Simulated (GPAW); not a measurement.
HfS2 (P-3m1), S K edge of atom 2, with 3 Hf at 2.54 Å (pyramidal, site symmetry 3m). Method: GPAW, PBE, full core hole (charged cell), 12-atom cell with 7.1 Å between holes, 3×3×3 k points, dipole transitions, Gaussian full width 0.9 eV up to 4 eV, rising linearly to 3.5 eV at 25 eV, without spin-orbit coupling.

```xyz
3
Lattice="3.6397 0.0000 0.0000 -1.8198 3.1520 0.0000 0.0000 0.0000 6.0556" Properties=species:S:1:pos:R:3 pbc="T T T"
Hf    0.0000    0.0000    0.0000
S     0.0000    2.1014    1.4294
S     1.8198    1.0507    4.6262
```

Energy from the lowest empty level; a common scale on which the isotropic spectrum has a mean of 1 over the first 20 eV.

| E (eV) | curve 1 | curve 2 |
| --- | --- | --- |
| -2.00 | 0.00 | 0.00 |
| -1.25 | 0.00 | 0.00 |
| -0.50 | 0.01 | 0.08 |
| 0.25 | 0.20 | 0.52 |
| 1.00 | 0.80 | 0.95 |
| 1.75 | 0.81 | 0.83 |
| 2.50 | 0.86 | 1.04 |
| 3.25 | 0.67 | 0.39 |
| 4.00 | 2.42 | 1.09 |
| 4.75 | 1.29 | 1.54 |
| 5.50 | 0.92 | 1.21 |
| 6.25 | 1.32 | 1.21 |
| 7.00 | 1.29 | 0.90 |
| 7.75 | 0.99 | 0.92 |
| 8.50 | 1.23 | 1.40 |
| 9.25 | 1.60 | 1.41 |
| 10.00 | 1.56 | 1.24 |
| 10.75 | 1.14 | 1.12 |
| 11.50 | 0.84 | 0.84 |
| 12.25 | 0.67 | 0.66 |
| 13.00 | 0.61 | 0.64 |
| 13.75 | 0.73 | 0.69 |
| 14.50 | 0.87 | 0.76 |
| 15.25 | 0.92 | 0.85 |
| 16.00 | 0.88 | 0.98 |
| 16.75 | 0.83 | 1.11 |
| 17.50 | 0.82 | 1.14 |
| 18.25 | 0.87 | 1.06 |
| 19.00 | 0.94 | 0.95 |
| 19.75 | 0.99 | 0.88 |
| 20.50 | 0.98 | 0.85 |
| 21.25 | 0.90 | 0.85 |
| 22.00 | 0.80 | 0.84 |
| 22.75 | 0.73 | 0.82 |
| 23.50 | 0.72 | 0.80 |
| 24.25 | 0.76 | 0.78 |
| 25.00 | 0.82 | 0.78 |
| 25.75 | 0.85 | 0.78 |
| 26.50 | 0.86 | 0.80 |
| 27.25 | 0.85 | 0.84 |
| 28.00 | 0.84 | 0.89 |
| 28.75 | 0.87 | 0.97 |
| 29.50 | 0.97 | 1.06 |
| 30.25 | 1.12 | 1.16 |
| 31.00 | 1.29 | 1.24 |
| 31.75 | 1.41 | 1.29 |

Q: The curves are for the electric vector along different Cartesian axes of the cell as given, averaged over the symmetry-equivalent atoms. Which is which?

Curve 1: along x (⊥ c) (the other in-plane axis gives the same curve within 3 %), main maxima 1.2 eV (0.83), 4.1 eV (2.46), 6.6 eV (1.43) and 9.6 eV (1.66). Curve 2: along z (c), main maxima 0.9 eV (0.96), 2.2 eV (1.24), 4.6 eV (1.56) and 8.8 eV (1.48). A K edge sees empty p states; the first features are S p mixed into the empty d states of the Hf neighbours, and the broad ones above probably into the cations' higher empty bands. Each direction probes the empty orbitals that point along it. The mesh is coarse (0.37 Å⁻¹ between points), so small maxima may be mesh ripples. The structure is a computed Materials Project entry and may be a hypothetical form.

What the underlying runs cost (GPAW, PBE, HfS2, cutoff 430 eV), all on 4 MPI ranks of Intel Xeon Platinum 8259CL at 2.50GHz (Skylake/Cascade Lake), shared host:

| run | atoms | k-mesh | spectrum's k-mesh | empty bands | core hole | wall time |
| --- | --- | --- | --- | --- | --- | --- |
| SCF | 3 | 8×8×4 | – | – | – | 17 s |
| core-level spectrum | 12 | 3×3×3 | 3×3×3 | 188 | FCH | 4.1 min |

[Banner, clock and machine lines of the logs are left out without a mark of their own.]

[Logs are printed without paths, hosts, clocks, repeated set-up lines and the standing remarks that a program may print on its own settings, such as how far it seeks lower states.]

[Hosts, paths, dates, database ids (printed as entryN), source tags and the programs' standing remarks are cut or masked in the printed files.]

[Lists of maxima count a maximum above −3 eV only where it reaches 4 % of the highest in the window and stands out from its surroundings by 2 % of it (1.5 % where it reaches 55 %); shoulders and weaker maxima are passed over, and of the rest the first, up to two pre-edge ones and the few strongest are named.]
